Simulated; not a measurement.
# Charge state 0 of V_F in CsHgF3 (Pm-3m), part 3 of 3

Wanted: the geometry of V_F at charge 0 in CsHgF3 (Pm-3m), and the states that it brings. We take a cell of 40 host atoms with 1 F taken out.

Plane-wave PAW DFT, PBEsol; relaxation and single points of a defect supercell.

So far. Step 3 (Single point on the relaxed structure): Under PBEsol at the first k-point of a 2×2×2 shifted mesh, the highest filled state is spin up, spread over 24 of 39 atoms, and the lowest empty one, 0.08 eV above it, is spin down, spread over 24 of 39 atoms.

## Step 4: A variation

Level of this step: plane-wave PAW DFT, PBEsol; relaxation of a defect supercell at fixed charge, one choice changed.

The first relaxation is repeated from undisplaced atoms, with a change in its input.

q0_M1.try0/input.yaml reads:

```yaml
crystal:
  lattice:
    - [4.57145785, 0.0, 0.0]
    - [0.0, 4.57145785, 0.0]
    - [0.0, 0.0, 4.57145785]
  atoms:
    - { symbol: Cs, position: [0.0, 0.0, 0.0] }
    - { symbol: Hg, position: [0.5, 0.5, 0.5] }
    - { symbol: F, position: [0.0, 0.5, 0.5] }
    - { symbol: F, position: [0.5, 0.5, 0.0] }
    - { symbol: F, position: [0.5, 0.0, 0.5] }
  supercell: [2, 2, 2]
  defects: [{ vacancy: 14 }]
basis:
  ecutwfc: 420
  xc_grid: 2
hamiltonian:
  xc: pbesol
kpoints:
  mp_grid: { grid: [1, 1, 1] }
magnetization:
  spin_polarized: true
  initial_magnetization: 1
  spin_locking: { lock_magnetization: hard }
scf:
  occupations: { method: fermi_dirac, width: 0.01 }
  max_iter: 80
output:
  forces: true
  charged_corrections:
    epsilon: 3.33
    static_epsilon: 15.26
    defect_position: [0.25, 0.5, 0.25]
relax:
  f_tol: 0.02
  max_steps: 40
  escape_saddle: false
```

Launch:

```
> dft run input.yaml --threads 4 --pin off --max-ram 6594MiB --backend cpu --events-out ev --progress --plain --runs-dir out
```

Numbers of over 12 decimals in the logs are rounded to 6 here.

What it wrote:

```text
[...]
Crystal: 39 atoms, lattice volume = 764.283 Å³
Basis set: ecut = 420 eV, 14939 PW (Γ), exchange–correlation on 128×128×128 points (8 copies of the dense FFT grid, shifted against one another)
Bands: 237, of which v1, the nominal top of the filled ones, is band 197 counted from 1 (196 counted from 0)
Symmetry: 16 space group operations
[...]
k-points: 1
[...]
Starting moments: Σ|m| = 1 μB on 39 of 39 sites
[...]
SCF iter   1: F=—  HF=-172524.728240 eV  |F-HF|=—  |Δ(HF+E_count)|=         —  Δρ=1.03e-1 (↑1.00e-1 ↓1.03e-1)  dr2=2.80e2  dr2_m=1.39e-1  M=1.000 μB ∫|m|=1.099 μB  β_m=0.30  ethr=3.10e-3  ⟨swp⟩=6.0  Hψ=1758  notcnv=0  defer=37
[...]
SCF iter  12: F=-172454.048149 eV  HF=-172454.048148 eV  |F-HF|=7.25e-7  |Δ(HF+E_count)|=   4.65e-6  Δρ=5.57e-6 (↑5.31e-6 ↓5.57e-6)  dr2=1.06e-6  dr2_m=4.24e-9  M=1.000 μB ∫|m|=1.092 μB  ethr=1.92e-9  ⟨swp⟩=3.0  Hψ=1162  notcnv=0
SCF 1 converged in 12 iterations: F = -172454.048149 eV  dr2 = 1.06e-6
[...]
relax step   1: F+E_penalty+E_count = -172454.04814871 eV  Δ(F+E_penalty+E_count) = +0.000e0 eV  max|allowed force component| = 3.129e-1 eV/Å  Δτ_max = 0.0000 Å  (12 SCF iters, dr2 threshold 1.00e-5 eV, accepted)
[...]
relax step   2: F+E_penalty+E_count = -172454.22971335 eV  Δ(F+E_penalty+E_count) = -1.816e-1 eV  max|allowed force component| = 1.758e-1 eV/Å  Δτ_max = 0.1950 Å  (9 SCF iters, dr2 threshold 6.12e-6 eV, accepted)
[...]
relax step   5: F+E_penalty+E_count = -172454.29137458 eV  Δ(F+E_penalty+E_count) = -2.385e-3 eV  max|allowed force component| = 9.681e-3 eV/Å  Δτ_max = 0.0157 Å  (7 SCF iters, accepted)
NSCF: frozen V_eff on 1 k-points
[...]
SCF converged after 7 iterations
[...]
Magnetization: 1.0000 μB (197.0000 up, 196.0000 down)
Absolute magnetization: 1.0954 μB (∫|ρ↑−ρ↓|, with the PAW one-centre terms)
[...]
Per-site moments (μB) at R_I (Å): [(0.00133909, 1.326276), (0.022824, 0.923469), (0.00174749, 0.923469), [... 36 left out ...]
Free energy (F): -172454.291375 eV
[...]
Internal energy: -172454.291375 eV  (E = F + TS)
E sigma→0 (E₀):  -172454.291375 eV
Fermi energy:    5.922567 (↑ 7.048817, ↓ 5.769914) eV
[...]
--- Forces (eV/Å), atoms counted from 1 ---
  atom   1  Cs    -0.00968053     0.00000000    -0.00968053
  atom   2  Hg    -0.00000000    -0.00501641     0.00000000
  atom   3  F      0.00555278     0.00175382    -0.00000000
  atom   4  F     -0.00000000     0.00175382     0.00555278
  atom   5  F     -0.00000000     0.00000000    -0.00000000
  atom   6  Cs    -0.00968053     0.00000000     0.00968053
  atom   7  Hg     0.00000000     0.00228376     0.00000000
  atom   8  F     -0.00094849    -0.00261880     0.00000000
[...]
atom  36  Hg     0.00000000    -0.00425286     0.00000000
  atom  37  F      0.00094849     0.00261880     0.00000000
  atom  38  F     -0.00000000     0.00261880     0.00094849
  atom  39  F      0.00000000     0.00000000     0.00000000
  max |Σ_I F_I| component: 8.67e-18 eV/Å
--- Band table (eV) ---
[...]
--- Relaxed structure (5 steps of the walk, 5 accepted, 0 SCFs on fresh bases) ---
  F+E_penalty+E_count = -172454.29137458 eV   max|allowed force component| = 9.681e-3 eV/Å
  atoms:
    - { symbol: Cs, position: [4.9462863761442744e-5, 2.1405905794525256e-19, 4.946286376144322e-5] }
    - { symbol: Hg, position: [0.25, 0.253233, 0.25] }
    - { symbol: F, position: [0.005563, 0.267582, 0.25] }
    - { symbol: F, position: [0.25, 0.267582, 0.005563] }
    - { symbol: F, position: [0.25, 2.140590579452526e-19, 0.25] }
    - { symbol: Cs, position: [4.946286376144227e-5, 2.1405905794525256e-19, 0.499951] }
    - { symbol: Hg, position: [0.25, 0.250989, 0.75] }
    - { symbol: F, position: [0.001411, 0.247264, 0.75] }
    - { symbol: F, position: [0.25, 0.267582, 0.494437] }
    - { symbol: F, position: [0.25, 2.140590579452526e-19, 0.75] }
    - { symbol: Cs, position: [-0.008820, 0.5, -0.008820] }
    - { symbol: Hg, position: [0.25, 0.746767, 0.25] }
    - { symbol: F, position: [0.005563, 0.732418, 0.25] }
    - { symbol: F, position: [0.25, 0.732418, 0.005563] }
    - { symbol: Cs, position: [-0.008820, 0.5, 0.508820] }
    - { symbol: Hg, position: [0.25, 0.749011, 0.75] }
[...]
- { symbol: Cs, position: [0.499951, 2.1405905794525256e-19, 4.946286376144246e-5] }
    - { symbol: Hg, position: [0.75, 0.250989, 0.25] }
[...]
- { symbol: Cs, position: [0.499951, 2.1405905794525256e-19, 0.499951] }
    - { symbol: Hg, position: [0.75, 0.248182, 0.75] }
[...]
- { symbol: Cs, position: [0.508820, 0.5, -0.008820] }
    - { symbol: Hg, position: [0.75, 0.749011, 0.25] }
[...]
- { symbol: F, position: [0.75, 0.5, 0.25] }
    - { symbol: Cs, position: [0.508820, 0.5, 0.508820] }
    - { symbol: Hg, position: [0.75, 0.751818, 0.75] }
    - { symbol: F, position: [0.498589, 0.752736, 0.75] }
    - { symbol: F, position: [0.75, 0.752736, 0.498589] }
    - { symbol: F, position: [0.75, 0.5, 0.75] }
```

Elapsed: 37 s, on 4 threads of Arm Neoverse V2, shared host; peak memory 1.3 GiB; 2.4 min of CPU time.

The change under test: symmetric start. Keys that steer the run, such as step limits, occupations and the start, can differ too, as the input shows.

Relaxation path:

| step | energy less that of the first step (eV) | largest force component (eV/Å) |
| --- | --- | --- |
| 1 | 0.0000 | 0.3129 |
| 2 | -0.1816 | 0.1758 |
| 3 | -0.2332 | 0.0645 |
| 4 | -0.2408 | 0.0265 |
| 5 | -0.2432 | 0.0097 |

The run keeps the 16 symmetry operations that it works with, so distortions that break them were not tested.

The atoms that moved most (Å):

| atom | dx | dy | dz | length |
| --- | --- | --- | --- | --- |
| F13 | 0.051 | -0.161 | 0.000 | 0.169 |
| F14 | 0.000 | -0.161 | 0.051 | 0.169 |
| F32 | -0.051 | -0.161 | 0.000 | 0.169 |
| F18 | 0.000 | -0.161 | -0.051 | 0.169 |
| F4 | 0.000 | 0.161 | 0.051 | 0.169 |
| F3 | 0.051 | 0.161 | 0.000 | 0.169 |
| F9 | 0.000 | 0.161 | -0.051 | 0.169 |
| F22 | -0.051 | 0.161 | 0.000 | 0.169 |

The relaxed structure:

```xyz
39
Lattice="9.1429 0.0000 0.0000 0.0000 9.1429 0.0000 0.0000 0.0000 9.1429" Properties=species:S:1:pos:R:3 pbc="T T T"
Cs    0.0005    0.0000    0.0005
Hg    2.2857    2.3153    2.2857
F     0.0509    2.4465    2.2857
F     2.2857    2.4465    0.0509
F     2.2857    0.0000    2.2857
Cs    0.0005    0.0000    4.5710
Hg    2.2857    2.2948    6.8572
F     0.0129    2.2607    6.8572
F     2.2857    2.4465    4.5206
F     2.2857    0.0000    6.8572
Cs   -0.0806    4.5715   -0.0806
Hg    2.2857    6.8276    2.2857
F     0.0509    6.6964    2.2857
F     2.2857    6.6964    0.0509
Cs   -0.0806    4.5715    4.6521
Hg    2.2857    6.8481    6.8572
F     0.0129    6.8822    6.8572
F     2.2857    6.6964    4.5206
F     2.2857    4.5715    6.8572
Cs    4.5710    0.0000    0.0005
Hg    6.8572    2.2948    2.2857
F     4.5206    2.4465    2.2857
F     6.8572    2.2607    0.0129
F     6.8572    0.0000    2.2857
Cs    4.5710    0.0000    4.5710
Hg    6.8572    2.2691    6.8572
F     4.5586    2.2607    6.8572
F     6.8572    2.2607    4.5586
F     6.8572    0.0000    6.8572
Cs    4.6521    4.5715   -0.0806
Hg    6.8572    6.8481    2.2857
F     4.5206    6.6964    2.2857
F     6.8572    6.8822    0.0129
F     6.8572    4.5715    2.2857
Cs    4.6521    4.5715    4.6521
Hg    6.8572    6.8738    6.8572
F     4.5586    6.8822    6.8572
F     6.8572    6.8822    4.5586
F     6.8572    4.5715    6.8572
```

With the change (symmetric start) the relaxation ends 0.056 eV above the first.

From the caveats of place-levels on the PBEsol run of this state at a 2×2×2 shifted mesh, each cut to its opening words:

- charge 0 (1 μB): a band-filling correction moves a carrier to the host's band edge, which changes its energy by -0.786 eV
- charge 0 (1 μB): its displacements don't fall off away from the defect: farther atoms stand 0.061 Å off the host's places

The relaxation ends 6.2 meV an atom lower, with a largest force component of 0.0097 eV/Å.

## Step 5: Outcome

* charge: 0
* total moment: 1.00 μB, locked in the input
* energy gained in the first finished relaxation of this state as set up: 0.57 eV, from the randomly displaced start
* largest displacement from the ideal sites: 0.19 Å
* atoms nearest to the centre: Hg 2.24, Hg 2.26, F 3.06, F 3.07, F 3.08, F 3.09, F 3.09, F 3.09, F 3.09, F 3.09 Å
* highest filled state at the first k-point: spin up, spread over 24 of 39 atoms
* lowest empty state at the first k-point: 0.08 eV above it, spin down, spread over 24 of 39 atoms

What this shows: At charge 0 the cell relaxes by 0.57 eV from its start (a figure that depends in part on that start) in its first finished relaxation; after the last one (PBEsol) atoms stand up to 0.19 Å from the ideal sites; at the first k-point the highest filled state is spread over 24 of 39 atoms and the lowest empty one lies 0.08 eV above it. place-levels (PBEsol) holds charge 0 at 1 μB, and puts (+1/0) at 0.57 eV (with band filling) (no change of the lowest state) and (0/−1) at 0.53 eV (with band filling) (no change of the lowest state) above the valence top, with a gap of 0.53 eV. The energy fell by 0.574 eV from the randomly displaced start; against the sites as typed, F3 ends farthest off, by 0.19 Å, once the mean shift is taken out. Under PBEsol at a 2×2×2 shifted mesh, the place-levels run that reads this state adds a band-filling term of -0.79 eV, which it does where it finds carriers beyond a band edge of the host. Under PBEsol the spin or a carrier reads as spread out; as far as it is, those hyperfine couplings shrink as the cell grows and aren't those of a centre alone. With the change (symmetric start) the relaxation ends 0.056 eV above the first. Limits: PBEsol makes the gap too small and tends to spread out bound carriers; spin–orbit coupling, which can matter with heavy atoms, is left out; force components of up to 0.15 eV/Å remain in a run at the final settings.

[Logs are printed without paths, hosts, clocks, repeated set-up lines and the standing remarks that a program may print on its own settings, such as how far it seeks lower states.]

[Hosts, paths, dates, database ids (printed as entryN), source tags and the programs' standing remarks are cut or masked in the printed files.]

[A defect's name tells the site on which it was built; relaxed atoms can leave that site.]

[For some hosts the program warned that the k-mesh of the response run may be too coarse for force constants and the static dielectric constant; such warnings are not shown here.]
